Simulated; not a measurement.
# Sr2TaGaO6 (I4/m): band gap by G0W0 on r2SCAN, part 2 of 2

How far does one-shot GW move the r2SCAN gap of Sr2TaGaO6 (I4/m)?

r2SCAN, then G0W0 on it, plane waves, PAW. Known limits of the many-body steps: finite bands, screening cutoff and k mesh; no spin-orbit coupling in G0W0; d shells not analysed.

So far. Step 2 (Bands along the symmetry lines): Over mesh and path the gap is 4.569 eV, direct, at k = Γ.

In doubt: masses and optical values from hybrid runs of this build are listed as unsure (in some of the runs), which bears on the screening that GW takes from such a start.

### 3. The quasiparticle correction

G0W0 replaces the xc potential by a self-energy built once from the orbitals of the start. Levels are corrected in the window of bands that the input names, at points of the mesh.

This step: G0W0 on r2SCAN, plane waves, PAW; PAW set soft_1.

input.yaml

```yaml
crystal:
  lattice:
    - [-2.787695, 2.787695, 3.94745]
    - [2.787695, -2.787695, 3.94745]
    - [2.787695, 2.787695, -3.94745]
  atoms:
    - { symbol: Sr, position: [0.75, 0.25, 0.5] }
    - { symbol: Sr, position: [0.25, 0.75, 0.5] }
    - { symbol: Ta, position: [0.5, 0.5, 0.0] }
    - { symbol: Ga, position: [0.0, 0.0, 0.0] }
    - { symbol: O, position: [0.2499, 0.2499, 0.0] }
    - { symbol: O, position: [0.7501, 0.7501, 0.0] }
    - { symbol: O, position: [0.2327, 0.2671, 0.4998] }
    - { symbol: O, position: [0.2671, 0.7673, 0.0344] }
    - { symbol: O, position: [0.7673, 0.7329, 0.5002] }
    - { symbol: O, position: [0.7329, 0.2327, 0.9656] }
kpoints:
  mp_grid: { grid: [4, 4, 4] }
hamiltonian:
  xc: r2scan
  pseudopotentials: { kind: paw, paw: { folder: soft_1 } }
scf:
  occupations: { method: fixed }
gw:
  n_empty_bands: 563
  ecut_chi: 160.0
  qp_bands: [v3, c3]
  qp_kpoints: band_edges
  screening: { model: contour_deformation }
```

On the command line:

```
$ dft run input.yaml --threads 2 --pin off --max-ram 92160MiB --backend cuda --events-out ev --progress --plain --runs-dir out --devices 1 --max-vram 13GiB
```

Numbers of over 12 decimals in the logs are rounded to 6 here.

The program printed:

```text
GPUs: using 1 of 1 available (devices: 1).
[...]
GPU FFT provider: cuFFT
GPU libraries: cuBLAS 13.8.2, cuFFT 12.4.0, cuSOLVER 12.3.4
Crystal: 10 atoms, lattice volume = 122.706 Å³
Basis set: ecut = 500 eV, 3119 PW (Γ), exchange–correlation on 180×180×180 points (64 copies of the dense FFT grid, shifted against one another)
Bands: 51, of which v1, the nominal top of the filled ones, is band 41 counted from 1 (40 counted from 0)
Symmetry: 8 space group operations
[...]
k-points: 14 of 64
[...]
GPU buffer pool allocated for 91125 grid points (all kernels)
[...]
SCF iter   1: F=—  HF=-24271.971265 eV  |F-HF|=—  |Δ(HF+E_count)|=         —  Δρ=7.09e-2  dr2=3.99e0  dr2_τ=5.44e-1  ethr=3.10e-3  ⟨swp⟩=5.6  Hψ=2735  notcnv=0  defer=98
[...]
SCF iter   9: F=-24272.170616 eV  HF=-24272.170616 eV  |F-HF|=6.30e-9  |Δ(HF+E_count)|=   2.08e-7  Δρ=6.26e-6  dr2=3.13e-8  dr2_τ=5.28e-9  ethr=1.22e-10  ⟨swp⟩=15.7  Hψ=3806  notcnv=0
SCF 1 converged in 9 iterations: F = -24272.170616 eV  dr2 = 3.13e-8
[...]
NSCF: frozen V_eff on 14 k-points
the band table was solved once the SCF had ended and its energy, with any forces and stress, was formed, with the checks that follow a solve (3035 applications of the Hamiltonian). They found nothing against the state; the energy, forces and stress were not computed again (output.eigenvalues in the input reference)
[...]
G₀W₀ screening: q 1/14
[... further progress lines ...]
[...]
SCF converged after 9 iterations
Free energy (F): -24272.170616 eV
[...]
Internal energy: -24272.170616 eV  (E = F + TS)
E sigma→0 (E₀):  -24272.170616 eV
Fermi energy:    9.653866 eV
[...]
--- Band table (eV; the first three rows and the last of 14) ---
  k-point 0: bands = [... 37 lower, 9.0755, 9.5762, 9.6539, 9.6539, 14.2228, 14.2228, 14.2507, 15.6782, ... 6 higher]
  k-point 1: bands = [... 37 lower, 8.7698, 9.1022, 9.1144, 9.6252, 14.3020, 14.7875, 14.8027, 16.4690, ... 6 higher]
  k-point 2: bands = [... 37 lower, 8.2142, 8.6903, 8.6937, 9.5917, 14.3948, 15.0896, 15.3724, 15.8450, ... 6 higher]
  k-point 13: bands = [... 37 lower, 8.1344, 8.7274, 8.7274, 9.5658, 14.4073, 15.3806, 15.3806, 15.5896, ... 6 higher]
--- G₀W₀: contour deformation, 6 samples at zero and on the imaginary axis and 1 off it, 64 q-points, 563 empty bands' worth ---
  eigenvalues of the whole cell's RPA ε∞ on this k-mesh (on a slab, of 1 + 4πα/V) = 3.8817, 3.8817, 3.8948; static W/v taken at q = 0 is 0.257331
  bands read: the sum over 604 bands ends inside a degenerate multiplet in 1 slot, whose members it reads at an even weight; the widest, k=9: bands 604 to 605 (counted from 1) at 1/2 each
  gw.qp_kpoints: band_edges: 14 of 14 stored k-points solved, in 1 pass; an edge of the gap read off the rows below is read off those points alone
    ik  band        ε_KS         Σx   Σc(E_QP)       V_xc       Z   E_QP_lin       E_QP  E_QP is
     0    39      9.5762   -26.0455     4.3247   -21.2210  0.7695     9.0736     9.0764  root
     0    40      9.6539   -26.2062     4.3364   -21.3844  0.7694     9.1658     9.1684  root
     0    41      9.6539   -26.2062     4.3364   -21.3844  0.7694     9.1658     9.1684  root
     0    42     14.2228   -13.2300    -4.4734   -18.6440  0.8161    15.1709    15.1633  root
     0    43     14.2228   -13.2300    -4.4734   -18.6440  0.8161    15.1709    15.1633  root
     0    44     14.2507   -13.2719    -4.4865   -18.7023  0.8156    15.2022    15.1945  root
     1    39      9.1022   -25.7918     4.3397   -20.9034  0.7689     8.5500     8.5536  root
     1    40      9.1144   -25.8297     4.3409   -20.9406  0.7690     8.5627     8.5663  root
     1    41      9.6252   -26.1452     4.3353   -21.3184  0.7693     9.1311     9.1337  root
     1    42     14.3020   -13.2684    -4.6015   -18.8169  0.8150    15.2570    15.2490  root
     1    43     14.7875   -14.4139    -4.5197   -19.9868  0.8046    15.8514    15.8407  root
     1    44     14.8027   -14.4040    -4.5253   -19.9850  0.8044    15.8692    15.8584  root
     2    39      8.6903   -25.8404     4.2892   -20.9895  0.7701     8.1249     8.1286  root
     2    40      8.6937   -25.8313     4.2841   -20.9863  0.7701     8.1291     8.1329  root
     2    41      9.5917   -26.0711     4.3319   -21.2409  0.7693     9.0906     9.0933  root
     2    42     14.3948   -13.3928    -4.7337   -19.0860  0.8132    15.3629    15.3542  root
     2    43     15.0896   -14.8707    -4.5568   -20.5334  0.8081    16.2069    16.1954  root
     2    44     15.3724   -15.4384    -4.6991   -21.3012  0.7926    16.5511    16.5361  root
     3    39      9.2668   -25.7845     4.3284   -20.9206  0.7690     8.7280     8.7314  root
     3    40      9.2986   -25.8077     4.3310   -20.9450  0.7690     8.7637     8.7670  root
     3    41      9.4537   -26.0142     4.3598   -21.1435  0.7684     8.9398     8.9428  root
     3    42     14.4406   -13.5909    -4.5511   -19.1138  0.8123    15.4208    15.4123  root
     3    43     14.4867   -13.5265    -4.5179   -19.0264  0.8120    15.4775    15.4688  root
     3    44     14.5201   -13.5644    -4.5156   -19.0701  0.8114    15.5191    15.5102  root
     4    39      8.7583   -25.8431     4.3797   -20.8666  0.7686     8.1572     8.1616  root
     4    40      8.9220   -26.5143     4.2667   -21.6993  0.7734     8.3702     8.3736  root
     4    41      9.3751   -25.8875     4.3524   -21.0102  0.7685     8.8470     8.8501  root
     4    42     14.5465   -13.6179    -4.6683   -19.2734  0.8107    15.5429    15.5337  root
     4    43     15.0047   -14.6431    -4.6030   -20.3314  0.8013    16.1020    16.0900  root
     4    44     15.0526   -14.6874    -4.6239   -20.4031  0.8003    16.1567    16.1444  root
     5    39      8.6654   -25.6035     4.3832   -20.6189  0.7669     8.0596     8.0641  root
     5    40      8.9361   -26.6276     4.2608   -21.8187  0.7741     8.3847     8.3881  root
     5    41      9.3776   -25.8944     4.3525   -21.0177  0.7684     8.8502     8.8533  root
     5    42     14.5462   -13.6272    -4.6596   -19.2747  0.8108    15.5432    15.5340  root
     5    43     14.9794   -14.6580    -4.6111   -20.3485  0.8017    16.0707    16.0589  root
     5    44     15.0552   -14.5981    -4.6197   -20.3096  0.8006    16.1594    16.1471  root
     6    39      9.0883   -25.7362     4.4404   -20.7394  0.7664     8.5282     8.5319  root
     6    40      9.2023   -27.4291     4.2108   -22.6927  0.7779     8.6738     8.6767  root
     6    41      9.2282   -27.3141     4.2157   -22.5730  0.7774     8.7000     8.7029  root
     6    42     14.6091   -13.7190    -4.6342   -19.3435  0.8099    15.6087    15.5995  root
[...]
12    39      8.4850   -26.5441     4.2305   -21.7239  0.7734     7.8911     7.8952  root
    12    40      9.1168   -25.6773     4.3664   -20.7511  0.7679     8.5531     8.5569  root
    12    41      9.1366   -25.7758     4.3634   -20.8534  0.7683     8.5740     8.5777  root
    12    42     14.8039   -14.2020    -4.6527   -19.8950  0.8053    15.8548    15.8441  root
    12    43     14.8296   -14.1797    -4.6680   -19.8897  0.8050    15.8824    15.8716  root
    12    44     15.3758   -15.4584    -4.6976   -21.3206  0.7925    16.5555    16.5404  root
    13    39      8.7274   -25.8438     4.2868   -20.9986  0.7700     8.1652     8.1689  root
    13    40      8.7274   -25.8438     4.2868   -20.9986  0.7700     8.1652     8.1689  root
    13    41      9.5658   -26.0656     4.3245   -21.2391  0.7694     9.0609     9.0637  root
    13    42     14.4073   -13.4338    -4.7362   -19.1319  0.8128    15.3779    15.3692  root
    13    43     15.3806   -15.4790    -4.7001   -21.3446  0.7923    16.5613    16.5461  root
    13    44     15.3806   -15.4790    -4.7001   -21.3446  0.7923    16.5613    16.5461  root
```

Run time: 97 s. Hardware: 1 × NVIDIA H100 80GB HBM3 (shared by 6 runs) with 2 threads of AMD EPYC 7R13 (Zen 3), shared host; peak memory 2.5 GiB.

Numbers from this step:

- bands summed: 604
- RPA ε∞ on this mesh (eigenvalues): 3.882, 3.882, 3.895
- plane waves in the screening matrix: 537
- q-points in the mesh: 64
- G0W0 gap over the corrected points: 5.995 eV
- k of the valence top: 0, 0, 0
- k of the conduction bottom: 0, 0, 0
- starting gap on the mesh: 4.569 eV
- Z at the valence top: 0.7694
- Z at the conduction bottom: 0.8161
- least direct G0W0 gap over the corrected points: 5.995 eV

Over all 14 irreducible mesh points the G0W0 gap is 5.995 eV, direct, at k = Γ. The r2SCAN gap of this run on the mesh is 4.569 eV. The two states that bound the G0W0 gap lie that far apart at the start, so the correction of the gap is 5.995 − 4.569 = +1.426 eV. The start of this run differs from the step before in mesh (6×6×6 and 4×4×4).

Labels follow the order of the start: v1 is the top filled band, c1 the lowest empty one; levels that stay degenerate share a row, the window can cut a multiplet, doubted levels are not marked in this list, bands outside the window were not corrected, and the list may be a part of the corrected levels. The levels before and after the correction (eV, zero at the valence-band top of each column):

|  | conduction bottom | valence top |
| --- | --- | --- |
| Kohn-Sham | 4.57 | 0.00 |
| G0W0 | 5.99 | 0.00 |

|  | level | occupation | energy (eV) |
| --- | --- | --- | --- |
| Kohn-Sham | Γ v3 | 2 | -0.078 |
| Kohn-Sham | Γ v2-v1 | 2 | 0.000 |
| Kohn-Sham | Γ c1-c2 | 0 | 4.569 |
| Kohn-Sham | Γ c3 | 0 | 4.597 |
| G0W0 | Γ v3 | 2 | -0.092 |
| G0W0 | Γ v2-v1 | 2 | 0.000 |
| G0W0 | Γ c1-c2 | 0 | 5.995 |
| G0W0 | Γ c3 | 0 | 6.026 |

The parts of the quasiparticle energy for the two states that bound the G0W0 gap, in eV on the run's own scale (QP = start + Σx + Σc − Vxc, with Σc at the quasiparticle energy):

| edge | k | band | start | Σx | Σc | Vxc | Z | QP |
| --- | --- | --- | --- | --- | --- | --- | --- | --- |
| valence top | Γ | 40 | 9.654 | −26.206 | 4.336 | −21.384 | 0.769 | 9.168 |
| conduction bottom | Γ | 42 | 14.223 | −13.230 | −4.473 | −18.644 | 0.816 | 15.163 |

### 4. Spin-orbit coupling in r2SCAN

This run has two-component orbitals with spin-orbit coupling.

This step: DFT, r2SCAN with spin-orbit coupling, plane waves, PAW; PAW set soft_1.

input.yaml: that of step 3 with these lines changed.

```diff
@@ -17,13 +17,30 @@
 kpoints:
-  mp_grid: { grid: [4, 4, 4] }
+  mp_grid: { grid: [6, 6, 6] }
+  band_path:
+    path:
+      - [0.0, 0.0, 0.0]
+      - [0.0, 0.0, 0.5]
+      - [0.25, 0.25, 0.25]
+      - [0.0, 0.5, 0.0]
+      - [0.5, 0.5, -0.5]
+      - [0.37468013, 0.62531987, -0.37468013]
+      - [-0.37468013, 0.37468013, 0.37468013]
+      - [-0.24936026, 0.24936026, 0.5]
+    npoints: 1
 hamiltonian:
   xc: r2scan
-  pseudopotentials: { kind: paw, paw: { folder: soft_1 } }
+  pseudopotentials: { kind: paw_fr, paw: { folder: soft_1 } }
 scf:
   occupations: { method: fixed }
-gw:
-  n_empty_bands: 563
-  ecut_chi: 160.0
-  qp_bands: [v3, c3]
-  qp_kpoints: band_edges
-  screening: { model: contour_deformation }
+  n_extra_bands: 14
+magnetization:
+  noncollinear: true
+  spin_orbit: true
+output:
+  eigenvalues: true
+  forces: true
+  stress: true
+  write_density: true
+  write_potential: true
+  elf: true
+  volumetric_format: npy
```

The program printed:

```text
[...]
GPUs: using 1 of 1 available (devices: 1).
[...]
non-collinear run that drives no moment, with spin-orbit: no starting moment large enough to seed its density (crystal.atoms[].spin), no starting occupations that ask for one, no magnetisation constraint and no magnetic field, so the semilocal B_xc is pinned to zero
[...]
GPU FFT provider: cuFFT
GPU libraries: cuBLAS 13.8.2, cuFFT 12.4.0, cuSOLVER 12.3.4
Crystal: 10 atoms, lattice volume = 122.706 Å³
Basis set: ecut = 500 eV, 3119 PW (Γ), exchange–correlation on 180×180×180 points (64 copies of the dense FFT grid, shifted against one another)
Bands: 96, of which v1, the nominal top of the filled ones, is band 82 counted from 1 (81 counted from 0)
Symmetry: 8 space group operations + 8 with time reversal
[...]
k-points: 36 of 216
Projection manifold: j_resolved (fully-relativistic pseudo-atomic orbitals)
[...]
GPU buffer pool allocated for 91125 grid points (all kernels)
[...]
SCF iter   1: F=—  HF=-24236.617034 eV  |F-HF|=—  |Δ(HF+E_count)|=         —  Δρ=7.09e-2  dr2=4.02e0  dr2_τ=1.39e-1  dr2_m=0.00e0 (ungated)  ethr=3.10e-3  |M|=0.00e0 ∫|m|=0.00e0 μB  |m|>n=0.0e0 m-floor=0.0e0 τ_xc=0.0e0  β_m=0.30  ⟨swp⟩=6.6  Hψ=7622  notcnv=0  defer=356
[...]
spin=Noncollinear: Resta preconditioning applied to the charge; magnetization (m_x, m_y, m_z) channels mix plain (no charge-response kernel on spin).
[...]
site 7: m = (+0.0000, +0.0000, +0.0000) μB, |m| = 0.0000 μB  (R = 0.81 Å)
  site 8: m = (+0.0000, +0.0000, +0.0000) μB, |m| = 0.0000 μB  (R = 0.81 Å)
  site 9: m = (+0.0000, +0.0000, +0.0000) μB, |m| = 0.0000 μB  (R = 0.81 Å)
Free energy (F): -24236.803051 eV
[...]
Internal energy: -24236.803051 eV  (E = F + TS)
E sigma→0 (E₀):  -24236.803051 eV
Fermi energy:    9.654504 eV
[...]
--- Forces (eV/Å), atoms counted from 1 ---
  atom   1  Sr     0.00000000     0.00000000     0.00000000
  atom   2  Sr     0.00000000     0.00000000     0.00000000
  atom   3  Ta    -0.00000000    -0.00000000     0.00000000
  atom   4  Ga    -0.00000000     0.00000000     0.00000000
  atom   5  O      0.00000000    -0.00000000     0.01189414
  atom   6  O      0.00000000    -0.00000000    -0.01189414
  atom   7  O      0.04807652    -0.00608574     0.00000000
  atom   8  O      0.00608574     0.04807652    -0.00000000
  atom   9  O     -0.04807652     0.00608574     0.00000000
  atom  10  O     -0.00608574    -0.04807652     0.00000000
  max |Σ_I F_I| component: 6.94e-18 eV/Å
--- Stress (GPa, compression-positive) ---
       -0.160984       0.000002       0.000000
       -0.000002      -0.160984       0.000000
        0.000000       0.000000       0.190689
  P = ⅓ Tr σ = -0.0438 GPa (-0.438 kbar)
--- Band table (eV; the first three rows and the last of 36) ---
  k-point 0: bands = [... 78 lower, 9.6432, 9.6432, 9.6545, 9.6545, 14.1126, 14.1126, 14.1300, 14.1300, ... 10 higher]
  k-point 1: bands = [... 78 lower, 9.3718, 9.3718, 9.6352, 9.6352, 14.2022, 14.2022, 14.4028, 14.4028, ... 10 higher]
  k-point 2: bands = [... 78 lower, 8.9095, 8.9095, 9.6033, 9.6033, 14.3168, 14.3168, 14.8971, 14.8971, ... 10 higher]
  k-point 35: bands = [... 78 lower, 8.7603, 8.7603, 9.5603, 9.5603, 14.3842, 14.3842, 15.1417, 15.1417, ... 10 higher]
[key lines of the parts left out:]
SCF converged after 9 iterations
Magnetization: |M| = 0.0000 μB,  M = (+0.0000, +0.0000, +0.0000) μB
```

It took 15 s on 1 × NVIDIA H100 80GB HBM3 (shared by 6 runs) with 2 threads; peak memory 1.7 GiB; 18 s of CPU time.

Numbers from this step:

```
pressure             : -0.04376 GPa
gap                  : 4.458 eV
valence top at       : Γ
conduction bottom at : Γ
least direct gap     : 4.458 eV
```

Over mesh and listed points the gap is 4.458 eV, direct, at k = Γ. r2SCAN+SOC against r2SCAN: 4.458 − 4.569 = −0.111 eV, with the same mesh, set of files (read in its fully relativistic form for the spin-orbit run) and cutoff, and both edges at the same k points. The spin-orbit run sees mesh and listed points alone, so its gap is an upper bound: the coupling can move an edge off these points, and the change over the zone, its sign included where it is small, is not known.

### 5. The runs together

Each gap is the least one over the points named; times are wall times on shared hosts, not benchmarks. A G0W0 time includes the run's own self-consistent start. Runs with listed points see these and the mesh alone, so an edge that moves elsewhere is missed. Rows marked * are further runs, not shown as steps, whose inputs differ from the G0W0 step on the same start in the columns given; solver thresholds can differ too.

| level | mesh | files, cutoff | bands summed, screening | points | gap (eV) | valence top | conduction bottom | least direct gap (eV) | time |
| --- | --- | --- | --- | --- | --- | --- | --- | --- | --- |
| r2SCAN | 6×6×6 | soft_1 PAW, 500 eV | - | mesh and path | 4.569 | Γ | Γ | 4.569 | 20 s |
| r2SCAN+SOC | 6×6×6 | soft_1 PAW, 500 eV | - | mesh and listed points | 4.458 | Γ | Γ | 4.458 | 15 s |
| G0W0@r2SCAN* | 4×4×4 | soft_1 PAW, 500 eV | 133, 48 eV | all 14 irreducible mesh points | 6.104 | Γ | Γ | 6.104 | 26 s |
| G0W0@r2SCAN* | 4×4×4 | soft_1 PAW, 500 eV | 303, 96 eV | all 14 irreducible mesh points | 5.944 | Γ | Γ | 5.944 | 27 s |
| G0W0@r2SCAN | 4×4×4 | soft_1 PAW, 500 eV | 604, 160 eV | all 14 irreducible mesh points | 5.995 | Γ | Γ | 5.995 | 97 s |
| G0W0@r2SCAN* | 2×2×2 | soft_1 PAW, 500 eV | 303, 96 eV | all 4 irreducible mesh points | 5.870 | Γ | Γ | 5.870 | 13 s |
| G0W0@r2SCAN* | 4×4×4 | soft_1 PAW, 500 eV | 303, 96 eV, plasmon pole | all 14 irreducible mesh points | 5.953 | Γ | Γ | 5.953 | 78 s |

### 6. Summary of results

```yaml
r2scan_gap_over_mesh_and_path: 4.569 eV, direct, at k = Γ
g0w0_r2scan_gap_over_all_14_irreducible_mesh_points: 5.995 eV, direct, at k = Γ
r2scan_soc_gap_over_mesh_and_listed_points: 4.458 eV
gw_settings: 4×4×4 mesh, 563 empty bands, screening to 160 eV, PAW set soft_1 files
known_limits: finite bands, screening cutoff and k mesh; no spin-orbit coupling in G0W0; d shells not analysed
```

What this shows: Over all 14 irreducible mesh points the G0W0 gap is 5.995 eV, direct, at k = Γ. The r2SCAN gap of this run on the mesh is 4.569 eV. The two states that bound the G0W0 gap lie that far apart at the start, so the correction of the gap is 5.995 − 4.569 = +1.426 eV. The valence state moves by 9.168 − 9.654 = −0.486 eV and the conduction state by 15.163 − 14.223 = +0.940 eV, on the run's own scale; with 133 bands the edge states move by −0.033 and +1.502 eV, so the split between the edges depends on the bands and cutoff. Both edges that r2SCAN shows over mesh and path lie at k points where levels were corrected. Levels at other points were not corrected, so a lower G0W0 gap elsewhere in the zone is not ruled out. From 133 bands and 48 eV to 604 bands and 160 eV the gap moves by 5.995 − 6.104 = −0.109 eV (rung by rung 6.104, 5.944, 5.995 eV); bands and screening cutoff rise together, so their parts are not told apart. The gap turns back along the series (6.104, 5.944, 5.995 eV), so no line is drawn and the limit is not known. With the 2×2×2 mesh in place of the 4×4×4 mesh and all else as in the G0W0@r2SCAN row with 303 bands, the gap differs by 5.870 − 5.944 = −0.074 eV, and that of the start by 4.526 − 4.569 = −0.043 eV. With the plasmon pole model in place of the contour deformation model and all else as in the G0W0@r2SCAN row with 303 bands, the gap differs by 5.953 − 5.944 = +0.009 eV. G0W0 on other starts in this series, not shown as steps and not all at these settings: 6.300 eV on HSE06 (4×4×4, soft_1 PAW, 303 bands, 96 eV) and 6.514 eV on PBE0 (4×4×4, soft_1 PAW, 303 bands, 96 eV). r2SCAN+SOC against r2SCAN: 4.458 − 4.569 = −0.111 eV, with the same mesh, set of files (read in its fully relativistic form for the spin-orbit run) and cutoff, and both edges at the same k points. The spin-orbit run sees mesh and listed points alone, so its gap is an upper bound: the coupling can move an edge off these points, and the change over the zone, its sign included where it is small, is not known. What spin-orbit coupling does to the G0W0 levels was not computed, so no sum with the G0W0 gap is formed. The G0W0 runs are scalar-relativistic. One-shot GW is known to converge slowly in bands for compounds with shallow d shells. The cell holds Ga; the filling of the d shell and its place against the gap were not analysed here. G0W0@r2SCAN runs of this series with other atomic data on the same mesh, not shown as steps, give 5.930 eV (hard PAW, 1300 eV, 314 bands, screening to 96 eV; the table's row with the same empty bands and screening cutoff has 5.944 eV); where bands and cutoffs differ too, the part of the files is not isolated.

[Paths, hosts, dates, memory and timing lines, banners, echoed tables and standing remarks are left out of the program output.]

[Logs are printed without paths, hosts, clocks, repeated set-up lines and the standing remarks that a program may print on its own settings, such as how far it seeks lower states.]

[Runs of the session that timed out or met a known fault of the program may be left out.]

[Cells called generated may have been cut or substituted from an entry of the Crystallography Open Database or the Materials Project.]

[Hosts, paths, dates, database ids (printed as entryN), source tags and the programs' standing remarks are cut or masked in the printed files.]

[Where an RPA ε∞ is given, it is that of the G0W0 mesh and is not shown converged in it. Names of k-points follow the symmetry that the program found, which can be lower than the space group named. Band edges on a path are those of the sampled points; other points can move an edge, and change direct to indirect where valleys lie close.]

[Hybrid gaps are those of their k-mesh and are not shown converged in it.]
